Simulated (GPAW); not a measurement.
# Si K-edge XANES of CaSi2 (P-3m1), part 3 of 3

What does one-electron theory with a core hole give for the Si K edge of CaSi2 (P-3m1)?

GPAW 26.7.0; X-ray absorption from dipole matrix elements to empty bands, plane-wave PAW LDA.

So far. Step 5 (Spectrum with XCH, Si atom 2): Main maxima below 24 eV (height): 1.0 eV (1.77), 3.9 eV (1.36), 8.2 eV (1.10), 10.4 eV (1.06) and 19.6 eV (0.84).  Step 5 (Spectrum with XCH, Si atom 2): The total-energy difference is 1843.49 eV. One term is added: -14.86 eV, since the hole is spin-paired here and a spin-polarised one costs that much less in the free atom (computed apart). The photon energy is then 1828.63 eV. The tabulated edge of the element is 1839 eV.

## (7) Spectrum with XCH, Si atom 2

A smaller cell brings the holes closer; here they are 3.9 Å apart.

Changed against the first core-hole run: supercell atoms from 9 to 3; the field's mesh follows (4×4×4 to 7×7×4).

xas.py

```python
import numpy as np
from ase import Atoms
from ase.parallel import parprint, paropen
from gpaw import GPAW, PW, FermiDirac, Mixer, MixerDif, setup_paths
from gpaw.test import gen
setup_paths.insert(0, '.')
gen('Si', name='fch1s', xcname='LDA', corehole=(1, 0, 1), write_xml=True)
from gpaw.mpi import world
world.barrier()

atoms = Atoms('CaSi2',
    cell=[[3.85, 0, 0],
     [-1.925, 3.3341978, 0],
     [0, 0, 5.2]],
    scaled_positions=[[0, 0, 0],
     [0.66666667, 0.33333333, 0.6],
     [0.33333333, 0.66666667, 0.4]],
    pbc=True)
atoms.calc = calc = GPAW(legacy_gpaw=True, mode=PW(430, force_complex_dtype=True), xc='LDA', setups={1: 'fch1s'},
    kpts={'size': (7, 7, 4), 'gamma': True}, occupations=FermiDirac(0.1),
    charge=-1, mixer=Mixer(0.1, 5, 50), maxiter=150,
    convergence={'density': 0.0001, 'eigenstates': 1e-6}, txt='scf.txt')
energy = atoms.get_potential_energy() + calc.get_reference_energy()
ef = calc.get_fermi_level()
out = dict(energy=energy, fermi=ef, forces=atoms.get_forces().tolist())
parprint(f'all-electron energy {energy:.4f} eV, Fermi level {ef:.4f} eV')
ev = np.array([[calc.get_eigenvalues(k, s) for k in range(len(calc.get_ibz_k_points()))] for s in range(calc.get_number_of_spins())])
out['homo'], out['lumo'], out['counts'] = ev[ev < ef].max(), ev[ev > ef].min(), sorted(set((ev < ef).sum((0, 2)).tolist()))
out['filled'] = (ev[:, 0] < ef).sum(1).tolist()

from ase.units import Ha
from gpaw.xas import dipole_matrix_elements
nb = int(calc.get_number_of_electrons() / 2) + 43
top, nb = nb, nb + 8 + nb // 12
nscf = calc.fixed_density(kpts={'size': (8, 8, 5), 'gamma': True}, nbands=nb,
    convergence={'bands': top, 'eigenstates': 5e-3}, maxiter=60, txt='nscf.txt')
cell = atoms.cell.array
ops = [cell.T @ U.T @ np.linalg.inv(cell.T) for U in nscf.wfs.kd.symmetry.op_scc]
E = np.arange(-6, 34, 0.1)
fwhm = np.interp(E, [4, 25], [0.9, 3.5])
Y, X, zero, highest = 0, 0, 1e9, 1e9
for spin in range(nscf.get_number_of_spins()):
    wfs = nscf.wfs
    mine = wfs.bd.get_slice()  # this rank's bands
    A = dipole_matrix_elements(wfs.setups[1])
    eps = np.zeros((wfs.kd.nibzkpts, nb))
    d = np.zeros((3, A.shape[1], wfs.kd.nibzkpts, nb), complex)
    for kpt in wfs.kpt_u:
        if kpt.s == spin and 1 in kpt.P_ani:
            eps[kpt.k, mine] = kpt.eps_n * Ha
            d[:, :, kpt.k, mine] = (kpt.weight * wfs.nspins / 2) ** 0.5 * np.inner(A, kpt.P_ani[1])
    world.sum(eps)
    world.sum(d)
    T = np.einsum('amkn,bmkn->abkn', d, d.conj()).real
    T = sum(np.einsum('ai,ijkn,bj->abkn', R, T, R) for R in ops) / len(ops)
    empty = eps > ef
    zero, highest = min(zero, eps[empty].min()), min(highest, eps[:, top - 1].min())
    lines = [(eps, T, empty)] if spin == 0 else lines + [(eps, T, empty)]
for eps, T, empty in lines:
    f = np.einsum('aakn->akn', T).reshape(3, -1)
    x = eps.ravel() - zero
    w = np.interp(x, E, fwhm) / 2.35482
    g = np.exp(-0.5 * ((E[:, None] - x) / w) ** 2) / (w * (2 * np.pi) ** 0.5)
    Y = Y + (f * empty.ravel()) @ g.T
    X = X + (f * ~empty.ravel()) @ g.T
out.update(E=E.round(2).tolist(), xas=Y.tolist(), xes=X.tolist(), zero=zero, valid=highest - zero, nk=len(eps), nb=nb)
for i in range(0, len(E), 10):
    parprint(f'{E[i]:7.2f}', *(f'{v:10.3e}' for v in Y[:, i]))
import json
with paropen('out.json', 'w') as f:
    json.dump(out, f)
```

Command:

```
OMP_NUM_THREADS=1 mpirun -n 4 gpaw python xas.py
```

Numbers of over 12 decimals in the logs are rounded to 6 here.

Output:

```text
Input parameters:
  charge: -1
  convergence: {density: 0.0001,
                eigenstates: 1e-06}
  kpts: {gamma: True,
         size: (7, 7, 4)}
  maxiter: 150
  mixer: {backend: pulay,
          beta: 0.1,
          method: separate,
          nmaxold: 5,
          weight: 50}
  mode: {ecut: 430.0,
         force_complex_dtype: True,
         name: pw}
  occupations: {fixmagmom: False,
[...]
*p    :     0.468798
*d    :     0.000000
--------------------------------

Diagonalizing with gridspacing h=0.050

state   all-electron     PAW
-------------------------------
3s:      -0.832237    -0.832487
3p:      -0.531202    -0.531501
*d:                   -0.147046
*f:                   -0.019078
-------------------------------
all-electron energy -32355.5962 eV, Fermi level 6.4926 eV
[...]
32.00  3.346e-06  3.346e-06  3.924e-06
  33.00  3.399e-06  3.400e-06  3.809e-06
[key lines of the parts left out:]
Converged after 17 iterations.
Dipole moment: (-0.226789, 0.130937, 0.007861) |e|*Ang
Free energy:    -25.387971
Fermi level: 6.49263
```

Elapsed: 13 s, on 4 MPI ranks of Intel Xeon 6975P-C (Granite Rapids), shared host; peak memory 0.26 GiB.

These settings depart from the first run's and aren't meant as converged.

The scaled spectrum changes by 7 % r.m.s. The highest intensity below 16 eV goes from 1.0 eV (1.77) to 1.1 eV (1.77).

```csv
E (eV),first run,this run
-2.0,0.00,0.00
-0.5,0.11,0.19
1.0,1.77,1.76
2.5,0.86,0.94
4.0,1.36,1.26
5.5,1.21,1.30
7.0,1.08,1.15
8.5,1.08,1.10
10.0,1.04,1.03
11.5,0.93,0.80
13.0,0.78,0.76
14.5,0.79,0.75
16.0,0.77,0.78
17.5,0.75,0.78
19.0,0.83,0.84
20.5,0.83,0.84
22.0,0.79,0.79
23.5,0.70,0.68
25.0,0.62,0.64
26.5,0.66,0.70
28.0,0.74,0.76
```

## (8) What the core hole does

Both curves are counted from their own zero, so only the shift of weight within the empty states shows.

```csv
E (eV),no hole,XCH
-2.0,0.00,0.00
-1.0,0.00,0.00
0.0,0.17,0.67
1.0,0.91,1.77
2.0,1.37,1.07
3.0,0.81,0.90
4.0,1.01,1.36
5.0,1.04,1.26
6.0,1.18,1.13
7.0,1.13,1.08
8.0,1.14,1.09
9.0,1.10,1.02
10.0,1.08,1.04
11.0,1.23,1.01
12.0,1.11,0.86
13.0,0.94,0.78
14.0,0.96,0.78
15.0,0.94,0.79
16.0,0.88,0.77
17.0,0.84,0.74
18.0,0.85,0.78
19.0,0.88,0.83
20.0,0.90,0.84
21.0,0.92,0.82
22.0,0.93,0.79
23.0,0.90,0.73
24.0,0.83,0.66
25.0,0.75,0.62
26.0,0.71,0.63
27.0,0.73,0.69
28.0,0.78,0.74
```

With each curve scaled to its own mean, the area from −2 to 6 eV with the hole is 7.6 against 5.9, and the centre of weight from −1 to 20 eV moves by -1.0 eV: the hole pulls the absorber's empty states down.

## (9) Summary of results

```yaml
absorber_and_edge: Si K, atom 2 of the ground-state input (counted from 1)
surroundings: 3 Si at 2.45 Å and 3 Ca at 3.04 Å (distorted octahedral, site symmetry 3m)
highest_intensity_below_16_ev: 1.0 eV above the zero, height 1.77
photon_energy_of_the_zero_with_the_added_terms: 1828.6 eV (raw 1843.5 eV; LDA puts this hole about 8 eV below PBE, itself good to a few eV)
```

In words: The Si K edge of atom 2, with 3 Si at 2.45 Å and 3 Ca at 3.04 Å (distorted octahedral, site symmetry 3m), has its highest intensity of the first 16 eV at 1.0 eV above the zero, near 1830 eV in photon energy (LDA puts this hole about 8 eV below PBE, itself good to a few eV), 1.8 times the mean level of the first 20 eV (Gaussian full width 0.9 eV up to 4 eV, rising linearly to 3.5 eV at 25 eV). With each curve scaled to its own mean, the area from −2 to 6 eV with the hole is 7.6 against 5.9, and the centre of weight from −1 to 20 eV moves by -1.0 eV: the hole pulls the absorber's empty states down. A cell with holes 3.9 Å apart changes the curve by 7 % r.m.s. (7 % after the best shift). At the Si K edge of atom 2 polarisation matters most near 5.0 eV, where the curves differ by 0.6 on this scale. The mesh is coarse (0.23 Å⁻¹ between points), so small maxima may be mesh ripples. Lifetime broadening is put in by hand, and intensities beyond about 20 eV depend on it and on the partial waves; weight that the partial waves miss at high energy is lost. The structure is a published determination, not relaxed.

[Banner, clock and machine lines of the logs are left out without a mark of their own.]

[Logs are printed without paths, hosts, clocks, repeated set-up lines and the standing remarks that a program may print on its own settings, such as how far it seeks lower states.]

[Hosts, paths, dates, database ids (printed as entryN), source tags and the programs' standing remarks are cut or masked in the printed files.]

[Lists of maxima count a maximum above −3 eV only where it reaches 4 % of the highest in the window and stands out from its surroundings by 2 % of it (1.5 % where it reaches 55 %); shoulders and weaker maxima are passed over, and of the rest the first, up to two pre-edge ones and the few strongest are named.]
